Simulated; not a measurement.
# LiMgBN2 (I-4m2): G0W0 levels on several kinds of atomic data

How far do the atomic datasets move the G0W0 levels of LiMgBN2 (I-4m2)?

Program: an electronic-structure code. Level of theory: G0W0 on PBE, plane waves, several kinds of atomic data. Results are calculated unless marked as measured.

**1. Starting point**

Symmetry: I-4m2, No. 119, tetragonal system. The conventional cell has a = 3.819 Å, b = 3.819 Å, c = 8.887 Å, α = 90.00°, β = 90.00°, γ = 90.00°. Li has 4 N at 2.10 Å nearest. Nearest to Mg lie 4 N at 2.10 Å. Nearest to B lie 2 N at 1.34 Å. Nearest to N lie 1 B at 1.34 Å and 2 Li at 2.10 Å and 2 Mg at 2.10 Å. Farther neighbours and most contacts between anions are not listed.

Structure file:

```cif
data_structure
_symmetry_space_group_name_H-M 'I-4m2'
_symmetry_Int_Tables_number 119
_cell_length_a 3.8193
_cell_length_b 3.8193
_cell_length_c 8.8870
_cell_angle_alpha 90.000
_cell_angle_beta 90.000
_cell_angle_gamma 90.000
_cell_volume 129.64
loop_
_atom_site_label
_atom_site_type_symbol
_atom_site_symmetry_multiplicity
_atom_site_Wyckoff_symbol
_atom_site_fract_x
_atom_site_fract_y
_atom_site_fract_z
_atom_site_occupancy
Li1 Li 2 d 0.50000 0.00000 0.25000 1
Mg1 Mg 2 c 0.00000 0.50000 0.25000 1
B1 B 2 b 0.50000 0.50000 0.00000 1
N1 N 4 e 0.50000 0.50000 0.15126 1
```

The cell and positions are those that the Materials Project relaxed with its own functionals (PBE, PBE+U or r2SCAN), kept fixed.

**2. PAW set soft_1 data**

G0W0 replaces the xc potential by the self-energy, built once from these orbitals. Only a window of levels is corrected, while the sums run over the empty bands that the input names. This step takes PAW set soft_1 files.

This step: G0W0 on PBE, plane waves, PAW; PAW set soft_1.

input.yaml reads:

```yaml
crystal:
  lattice:
    - [-1.909656, 1.909656, 4.443522]
    - [1.909656, -1.909656, 4.443522]
    - [1.909656, 1.909656, -4.443522]
  atoms:
    - { symbol: Li, position: [0.25, 0.75, 0.5] }
    - { symbol: Mg, position: [0.75, 0.25, 0.5] }
    - { symbol: B, position: [0.5, 0.5, 0.0] }
    - { symbol: "N", position: [0.6512635, 0.6512635, 0.0] }
    - { symbol: "N", position: [0.3487365, 0.3487365, 0.0] }
kpoints:
  mp_grid: { grid: [4, 4, 4] }
hamiltonian:
  xc: pbe
  pseudopotentials: { kind: paw, paw: { folder: soft_1 } }
scf:
  occupations: { method: fixed }
gw:
  n_empty_bands: 270
  ecut_chi: 150.0
  qp_bands: [v6, c3]
  qp_kpoints: [[0, 0, 0]]
  screening: { model: contour_deformation }
```

Run with:

```sh
$ dft run input.yaml --threads 2 --pin off --max-ram 73728MiB --backend cuda --events-out ev --progress --plain --runs-dir out --devices 1 --max-vram 13GiB
```

Numbers of over 12 decimals in the logs are rounded to 6 here.

The log of the run:

```text
GPUs: using 1 of 1 available (devices: 1).
Engine: dft, x86_64-unknown-linux-gnu
Pseudopotentials: kind: paw
Pseudopotential: Li, paw, valence charge 3, recommended cutoff 420 eV (normal), soft_1/Li.paw
Pseudopotential: Mg, paw, valence charge 10, recommended cutoff 420 eV (normal), soft_1/Mg.paw
Pseudopotential: B, paw, valence charge 3, recommended cutoff 420 eV (normal), soft_1/B.paw
Pseudopotential: N, paw, valence charge 5, recommended cutoff 420 eV (normal), soft_1/N.paw
Functional definition: PBE
  parameter kappa = 0.804
  parameter beta = 0.066725
  exchange = pbe_x(kappa = kappa, mu = beta*pi^2/3)
  correlation = pbe_c(beta = beta)
device memory: the entry about to start is reckoned to put 0.6 GiB on a device that reports 53.3 GiB free (of which the cap on the GPU budget leaves the run 13.0 GiB)
GPU FFT provider: cuFFT
GPU libraries: cuBLAS 13.8.2, cuFFT 12.4.0, cuSOLVER 12.3.4
Crystal: 5 atoms, lattice volume = 64.818 Å³
Basis set: ecut = 420 eV, 1283 PW (Γ)
Bands: 18, of which v1, the nominal top of the filled ones, is band 13 counted from 1 (12 counted from 0)
Symmetry: 8 space group operations
Space group: I-4m2 (ITA 119), of the structure as read, at distance tolerance 4.0e-5 Å
k-points: 13 of 64 (time reversal used)
Non-local potential: Li, projectors of the file, l = 0: 3, l = 1: 2, l = 2: 1
Non-local potential: Mg, projectors of the file, l = 0: 3, l = 1: 2, l = 2: 1
Non-local potential: B, projectors of the file, l = 0: 2, l = 1: 2, l = 2: 1
Non-local potential: N, projectors of the file, l = 0: 2, l = 1: 2, l = 2: 1
PAW form: soft (Blöchl's): semilocal exchange-correlation on the pseudo side does not see the compensation charge
PAW one-centre angular grid: Li, 110 points (default); XC on 96 Gauss nodes
PAW one-centre angular grid: Mg, 110 points (default); XC on 64 Gauss nodes
PAW one-centre angular grid: B, 110 points (default); XC on 64 Gauss nodes
PAW one-centre angular grid: N, 110 points (default); XC on 64 Gauss nodes
Initial density: superposition of atomic densities (chi_scale 0.1, normalization cell, long waves kept (reshape's long-wave potential 0.02 eV rms))
Initial wavefunctions: pseudopotential atomic-orbital guess
GPU buffer pool allocated for 46656 grid points (all kernels)
GPU transforms: local potential and band sums: pruned to the plane-wave sphere, on 36×36×36
Functional: x = pbe(κ = 0.804, μ = 0.219515), c = pbe(β = 0.066725)
SCF iter   1: F=—  HF=-3059.828739 eV  |F-HF|=—  |Δ(HF+E_count)|=         —  Δρ=1.03e-1  dr2=9.26e0  ethr=3.10e-3  ⟨swp⟩=4.9  Hψ=1114  notcnv=0  defer=33
preconditioner: auto → none  [insulator: Δε(μ)=4.483 eV  Ē_g=13.482 eV  n_scr=14 (ndim 8)  ℏωp=18.4 eV  f_vac=0.001  ε∞_Penn≈2.9]
SCF iter   2: F=—  HF=-3057.702986 eV  |F-HF|=—  |Δ(HF+E_count)|=    2.13e0  Δρ=7.17e-2  dr2=2.56e0  ethr=3.10e-3  ⟨swp⟩=3.0  Hψ=610  notcnv=0  defer=33
SCF iter   3: F=—  HF=-3057.079879 eV  |F-HF|=—  |Δ(HF+E_count)|=   6.23e-1  Δρ=1.94e-2  dr2=2.24e-1  ethr=3.10e-3  ⟨swp⟩=2.0  Hψ=483  notcnv=0  defer=22
SCF iter   4: F=—  HF=-3057.061656 eV  |F-HF|=—  |Δ(HF+E_count)|=   1.82e-2  Δρ=4.12e-3  dr2=1.31e-2  ethr=8.63e-4  ⟨swp⟩=2.7  Hψ=357  notcnv=0  defer=38
SCF iter   5: F=—  HF=-3057.062337 eV  |F-HF|=—  |Δ(HF+E_count)|=   6.81e-4  Δρ=1.08e-3  dr2=4.64e-4  ethr=5.05e-5  ⟨swp⟩=2.0  Hψ=341  notcnv=0  defer=39
SCF iter   6: F=—  HF=-3057.062853 eV  |F-HF|=—  |Δ(HF+E_count)|=   5.15e-4  Δρ=2.23e-4  dr2=2.25e-5  ethr=1.78e-6  ⟨swp⟩=2.0  Hψ=339  notcnv=0  defer=39
SCF iter   7: F=—  HF=-3057.062891 eV  |F-HF|=—  |Δ(HF+E_count)|=   3.81e-5  Δρ=2.59e-5  dr2=2.36e-7  ethr=8.66e-8  ⟨swp⟩=2.0  Hψ=340  notcnv=0  defer=24
SCF iter   8: F=-3057.062891 eV  HF=-3057.062891 eV  |F-HF|=3.90e-9  |Δ(HF+E_count)|=   5.68e-7  Δρ=2.67e-6  dr2=3.47e-9  ethr=3.85e-10  ⟨swp⟩=9.3  Hψ=969  notcnv=0
SCF 1 converged in 8 iterations: F = -3057.062891 eV  dr2 = 3.47e-9
[...]
device memory: the entry about to start is reckoned to put 0.7 GiB on a device that reports 53.3 GiB free (of which the cap on the GPU budget leaves the run 13.0 GiB)
NSCF: frozen V_eff on 13 k-points, pencils in batches of 32, up to order 72
[...]
device memory: the entry about to start is reckoned to put 3.2 GiB on a device that reports 52.6 GiB free (of which the cap on the GPU budget leaves the run 13.0 GiB)
NSCF: frozen V_eff on 13 k-points
G₀W₀ screening: q 1/13
[... further progress lines ...]
device memory: the entry about to start is reckoned to put 0.4 GiB on a device that reports 51.7 GiB free (of which the cap on the GPU budget leaves the run 13.0 GiB)
NSCF: frozen V_eff on 1 k-points
device memory: the entry about to start is reckoned to put 0.4 GiB on a device that reports 51.7 GiB free (of which the cap on the GPU budget leaves the run 13.0 GiB)
NSCF: frozen V_eff on 1 k-points
SCF converged after 8 iterations
Free energy (F): -3057.062891 eV
Harris-Foulkes:  -3057.062891 eV  (|F-HF|=3.90e-9)
Internal energy: -3057.062891 eV  (E = F + TS)
E sigma→0 (E₀):  -3057.062891 eV
Fermi energy:    3.106347 eV
--- Per-component energies (eV) ---
  E_band       = -480.579851
  E_kinetic    = 394.447160
  E_local      = -2696.334790  (includes V_loc(G=0)·N_el)
  E_nonlocal   = 254.509442
  E_hartree    = 952.789278
  E_xc         = -187.445334
  E_vxc        = -235.021234  (∫ρ·V_xc dr)
  E_paw        = -659.439857  (= ΣΔE_a)
  E_vpaw       = -103.759669  (= ΣTr[D̂ρ^β])
  E_aug_tail   = 0.001976  (compensation charges beyond the density's cutoff)
  E_ewald      = -1115.590766
  E_smearing   = -0.000000  (= −TS)
  E_closure    = 0.000000  (closes the sum)
  Σ components = -3057.062891   (vs F -3057.062891, Δ=0.00e0)
--- Band table (eV; the first three rows and the last of 13) ---
  k-point 0: bands = [... 9 lower, 0.9916, 0.9916, 1.7562, 1.7562, 5.7095, 9.1880, 10.9449, 10.9449, ... 1 higher]
  k-point 1: bands = [... 9 lower, 0.0738, 0.5576, 1.4570, 2.3855, 7.5948, 9.8052, 9.9578, 10.9127, ... 1 higher]
  k-point 2: bands = [... 9 lower, -0.1695, 0.1532, 1.1923, 2.6661, 8.2108, 8.7538, 9.8111, 10.8812, ... 1 higher]
  k-point 12: bands = [... 9 lower, 0.2031, 0.2031, 3.1063, 3.1063, 6.6507, 9.4442, 9.6612, 9.6612, ... 1 higher]
--- G₀W₀: contour deformation, 7 samples at zero and on the imaginary axis and 2 off it, 64 q-points, 270 empty bands' worth ---
  eigenvalues of the whole cell's RPA ε∞ on this k-mesh (on a slab, of 1 + 4πα/V) = 2.6423, 2.6423, 3.5161; static W/v taken at q = 0 is 0.348889
    ik  band        ε_KS         Σx   Σc(E_QP)       V_xc       Z   E_QP_lin       E_QP  E_QP is
     0     8     -1.6547   -21.7902     4.3035   -15.8830  0.7338    -3.3178    -3.2583  root
     0     9      0.5981   -22.7699     3.7802   -17.6268  0.7590    -0.7937    -0.7648  root
     0    10      0.9916   -19.7248     3.0059   -15.3469  0.7582    -0.4147    -0.3803  root
     0    11      0.9916   -19.7248     3.0059   -15.3469  0.7582    -0.4147    -0.3803  root
     0    12      1.7562   -19.8009     2.9071   -15.5063  0.7656     0.3384     0.3687  root
     0    13      1.7562   -19.8009     2.9071   -15.5063  0.7656     0.3384     0.3687  root
     0    14      5.7095    -5.3289    -3.2441    -9.0572  0.8365     6.1957     6.1937  root
     0    15      9.1880    -3.7919    -3.7249    -8.1445  0.8320     9.8201     9.8157  root
     0    16     10.9449    -7.3711    -4.8489   -13.6200  0.7769    12.3773    12.3449  root
```

Wall time 20 s (1 × NVIDIA H100 80GB HBM3 (shared by 6 runs) with 2 threads of AMD EPYC 7R13 (Zen 3), shared host); peak memory 1.1 GiB; 23 s of CPU time.

This step gave:

```
bands summed                                 : 283
RPA ε∞ on this mesh (eigenvalues)            : 2.642, 2.642, 3.516
plane waves in the screening matrix          : 269
q-points in the mesh                         : 64
least direct G0W0 gap on the computed points : 5.825 eV
```

**3. Hard PAW data**

This step: G0W0 on PBE, plane waves, PAW.

input.yaml, as its differences from that of step 2:

```diff
@@ -15,3 +15,3 @@
   xc: pbe
-  pseudopotentials: { kind: paw, paw: { folder: soft_1 } }
+  pseudopotentials: { kind: paw, source: dft }
 scf:
```

The log of the run:

```text
GPUs: using 1 of 1 available (devices: 1).
[...]
GPU FFT provider: cuFFT
GPU libraries: cuBLAS 13.8.2, cuFFT 12.4.0, cuSOLVER 12.3.4
Crystal: 5 atoms, lattice volume = 64.818 Å³
Basis set: ecut = 870 eV, 3773 PW (Γ)
Bands: 18, of which v1, the nominal top of the filled ones, is band 13 counted from 1 (12 counted from 0)
[... 1 set-up line left out ...]
[...]
k-points: 13 of 64 (time reversal used)
[...]
GPU buffer pool allocated for 157464 grid points (all kernels)
[...]
SCF iter   1: F=—  HF=-3060.019459 eV  |F-HF|=—  |Δ(HF+E_count)|=         —  Δρ=1.11e-1  dr2=9.82e0  ethr=3.10e-3  ⟨swp⟩=4.8  Hψ=1184  notcnv=0  defer=35
[...]
SCF iter   8: F=-3057.079060 eV  HF=-3057.079060 eV  |F-HF|=1.82e-9  |Δ(HF+E_count)|=   7.90e-7  Δρ=4.74e-6  dr2=8.98e-9  ethr=3.85e-10  ⟨swp⟩=9.9  Hψ=1096  notcnv=0
SCF 1 converged in 8 iterations: F = -3057.079060 eV  dr2 = 8.98e-9
[...]
NSCF: frozen V_eff on 13 k-points, pencils in batches of 32, up to order 72
[...]
NSCF: frozen V_eff on 13 k-points
G₀W₀ screening: q 1/13
[... further progress lines ...]
[...]
SCF converged after 8 iterations
Free energy (F): -3057.079060 eV
[...]
Internal energy: -3057.079060 eV  (E = F + TS)
E sigma→0 (E₀):  -3057.079060 eV
Fermi energy:    3.076293 eV
[...]
--- Band table (eV; the first three rows and the last of 13) ---
  k-point 0: bands = [... 9 lower, 0.9634, 0.9634, 1.7247, 1.7247, 5.6811, 9.1502, 10.9227, 10.9227, ... 1 higher]
  k-point 1: bands = [... 9 lower, 0.0443, 0.5286, 1.4259, 2.3546, 7.5677, 9.7791, 9.9301, 10.8770, ... 1 higher]
  k-point 2: bands = [... 9 lower, -0.2001, 0.1237, 1.1615, 2.6352, 8.1815, 8.7275, 9.7850, 10.8483, ... 1 higher]
  k-point 12: bands = [... 9 lower, 0.1737, 0.1737, 3.0763, 3.0763, 6.6192, 9.4103, 9.6362, 9.6362, ... 1 higher]
[...]
bands read: the sum over 283 bands ends inside a degenerate multiplet in 1 slot, whose members it reads at an even weight; the widest, k=0: bands 283 to 284 (counted from 1) at 1/2 each
[...]
0     8     -1.6876   -21.7934     4.2936   -15.8929  0.7339    -3.3541    -3.2945  root
     0     9      0.5675   -22.7693     3.7686   -17.6316  0.7591    -0.8308    -0.8016  root
     0    10      0.9634   -19.7222     2.9963   -15.3451  0.7584    -0.4522    -0.4174  root
     0    11      0.9634   -19.7222     2.9963   -15.3451  0.7584    -0.4522    -0.4174  root
     0    12      1.7247   -19.7990     2.8950   -15.5078  0.7657     0.2977     0.3284  root
     0    13      1.7247   -19.7990     2.8950   -15.5078  0.7657     0.2977     0.3284  root
     0    14      5.6811    -5.3189    -3.2473    -9.0540  0.8366     6.1708     6.1688  root
     0    15      9.1502    -3.8088    -3.7361    -8.1794  0.8321     9.7892     9.7846  root
     0    16     10.9227    -7.3660    -4.8548   -13.6005  0.7769    12.3337    12.3024  root
```

It took 23 s on 1 × NVIDIA H100 80GB HBM3 (shared by 6 runs) with 2 threads; peak memory 1.4 GiB; 30 s of CPU time.

This step gave:

```yaml
bands_summed: 283
rpa_eps_infinity_on_this_mesh_eigenvalues: 2.646, 2.646, 3.517
plane_waves_in_the_screening_matrix: 269
q_points_in_the_mesh: 64
least_direct_g0w0_gap_on_the_computed_points: 5.840 eV
```

**4. Norm-conserving data**

This step: G0W0 on PBE, plane waves, norm-conserving pseudopotentials.

input.yaml, as its differences from that of step 3:

```diff
@@ -15,3 +15,3 @@
   xc: pbe
-  pseudopotentials: { kind: paw, source: dft }
+  pseudopotentials: { kind: nc }
 scf:
```

The log of the run:

```text
GPUs: using 1 of 1 available (devices: 1).
[...]
GPU FFT provider: cuFFT
GPU libraries: cuBLAS 13.8.2, cuFFT 12.4.0, cuSOLVER 12.3.4
Crystal: 5 atoms, lattice volume = 64.818 Å³
Basis set: ecut = 1240 eV, 6433 PW (Γ)
Bands: 18, of which v1, the nominal top of the filled ones, is band 13 counted from 1 (12 counted from 0)
[... 1 set-up line left out ...]
[...]
k-points: 13 of 64 (time reversal used)
[...]
0    11      0.9620   -19.7192     2.9978   -15.3475  0.7584    -0.4464    -0.4120  root
     0    12      1.7245   -19.8019     2.8994   -15.5083  0.7657     0.2997     0.3303  root
     0    13      1.7245   -19.8019     2.8994   -15.5083  0.7657     0.2997     0.3303  root
     0    14      5.6779    -5.3256    -3.2510    -9.0576  0.8366     6.1609     6.1589  root
     0    15      9.1491    -3.8059    -3.7405    -8.1772  0.8321     9.7843     9.7798  root
     0    16     10.9199    -7.3593    -4.8612   -13.6116  0.7769    12.3430    12.3111  root
[key lines of the parts left out:]
SCF converged after 8 iterations
Free energy (F): -2487.880517 eV
Fermi energy:    3.076564 eV
```

Run time: 23 s. Hardware: 1 × NVIDIA H100 80GB HBM3 (shared by 6 runs) with 2 threads; peak memory 1.5 GiB.

This step gave:

```
bands summed                                 : 283
RPA ε∞ on this mesh (eigenvalues)            : 2.647, 2.647, 3.523
plane waves in the screening matrix          : 269
least direct G0W0 gap on the computed points : 5.829 eV
```

**5. All-electron data**

This step: G0W0 on PBE, plane waves, all-electron datasets made for the crystal.

input.yaml, as its differences from that of step 4:

```diff
@@ -15,3 +15,3 @@
   xc: pbe
-  pseudopotentials: { kind: nc }
+  pseudopotentials: { kind: all_electron }
 scf:
```

The log of the run:

```text
GPUs: using 1 of 1 available (devices: 1).
[...]
GPU FFT provider: cuFFT
GPU libraries: cuBLAS 13.8.2, cuFFT 12.4.0, cuSOLVER 12.3.4
Crystal: 5 atoms, lattice volume = 64.818 Å³
Basis set: ecut = 2805 eV, 21955 PW (Γ), exchange–correlation on 180×180×180 points (8 copies of the dense FFT grid, shifted against one another)
Bands: 22, of which v1, the nominal top of the filled ones, is band 17 counted from 1 (16 counted from 0)
[...]
0    15      1.0370   -19.7220     2.9879   -15.3479  0.7585    -0.3838    -0.3492  root
     0    16      1.7988   -19.7988     2.8923   -15.5083  0.7659     0.3698     0.4006  root
     0    17      1.7988   -19.7988     2.8923   -15.5083  0.7659     0.3698     0.4006  root
     0    18      5.7562    -5.3221    -3.2537    -9.0555  0.8368     6.2378     6.2359  root
     0    19      9.2243    -3.8080    -3.7437    -8.1795  0.8322     9.8565     9.8521  root
     0    20     10.9932    -7.3651    -4.8740   -13.6093  0.7770    12.3944    12.3634  root
[key lines of the parts left out:]
SCF converged after 8 iterations
Free energy (F): -9317.174438 eV
Fermi energy:    3.150626 eV
```

The job ended after 51 s (1 × NVIDIA H100 80GB HBM3 (shared by 6 runs) with 2 threads; peak memory 3 GiB).

Numbers from this step:

- bands summed: 287
- RPA ε∞ on this mesh (eigenvalues): 2.647, 2.647, 3.521
- plane waves in the screening matrix: 269
- least direct G0W0 gap on the computed points: 5.835 eV

**6. The levels at Γ**

PBE levels at Γ, in eV from the top filled level at Γ, which need not be the valence top:

```
band  PAW set soft_1  hard PAW  norm-conserving  all-electron
  v6          -3.411    -3.412           -3.405        -3.413
  v5          -1.158    -1.157           -1.141        -1.158
  v4          -0.765    -0.761           -0.762        -0.762
  v3          -0.765    -0.761           -0.762        -0.762
  v2           0.000     0.000            0.000         0.000
  v1           0.000     0.000            0.000         0.000
  c1           3.953     3.956            3.953         3.957
  c2           7.432     7.425            7.425         7.425
  c3           9.189     9.198            9.195         9.194
```

G0W0 levels at Γ, in eV from the top filled level at Γ, which need not be the valence top:

```
band  PAW set soft_1  hard PAW  norm-conserving  all-electron
  v6          -3.627    -3.623           -3.616        -3.627
  v5          -1.134    -1.130           -1.111        -1.134
  v4          -0.749    -0.746           -0.742        -0.750
  v3          -0.749    -0.746           -0.742        -0.750
  v2           0.000     0.000            0.000         0.000
  v1           0.000     0.000            0.000         0.000
  c1           5.825     5.840            5.829         5.835
  c2           9.447     9.456            9.450         9.451
  c3          11.976    11.974           11.981        11.963
```

Times are wall times on 1 × NVIDIA H100 80GB HBM3 (shared by 6 runs) with 2 threads of AMD EPYC 7R13 (Zen 3), shared host, good to a factor of about two.

```
           data  cutoff (eV)  plane waves  electrons  time  host memory (GiB)
 PAW set soft_1          420         1283       26.0  20 s                1.1
       hard PAW          870         3773       26.0  23 s                1.4
norm-conserving         1240         6433       26.0  23 s                1.5
   all-electron         2805        21955       34.0  51 s                3.0
```

**7. Results**

| Quantity | Value |
| --- | --- |
| PAW set soft_1 | direct gap at Γ 5.82 eV (start 3.95 eV) |
| hard PAW | direct gap at Γ 5.84 eV (start 3.96 eV) |
| norm-conserving | direct gap at Γ 5.83 eV (start 3.95 eV) |
| all-electron | direct gap at Γ 5.84 eV (start 3.96 eV) |
| settings | 4×4×4 mesh, 270 empty bands, screening to 150 eV |

In words: Against the all-electron run, the direct G0W0 gap at Γ differs by −0.01 eV (PAW set soft_1), +0.01 eV (hard PAW) and −0.01 eV (norm-conserving), and the starting gap by −0.004, −0.001 and −0.004 eV. The largest difference in any level is +0.02 eV, for v5 on norm-conserving data. All runs share mesh, empty bands and screening cutoff, which are modest; harder data converge more slowly in bands, so part of the differences is basis error.

[Paths, hosts, dates, memory and timing lines, banners, echoed tables and standing remarks are left out of the program output.]

[Logs are printed without paths, hosts, clocks, repeated set-up lines and the standing remarks that a program may print on its own settings, such as how far it seeks lower states.]

[Runs of the session that timed out or met a known fault of the program may be left out.]

[Cells called generated may have been cut or substituted from an entry of the Crystallography Open Database or the Materials Project.]

[Hosts, paths, dates, database ids (printed as entryN), source tags and the programs' standing remarks are cut or masked in the printed files.]
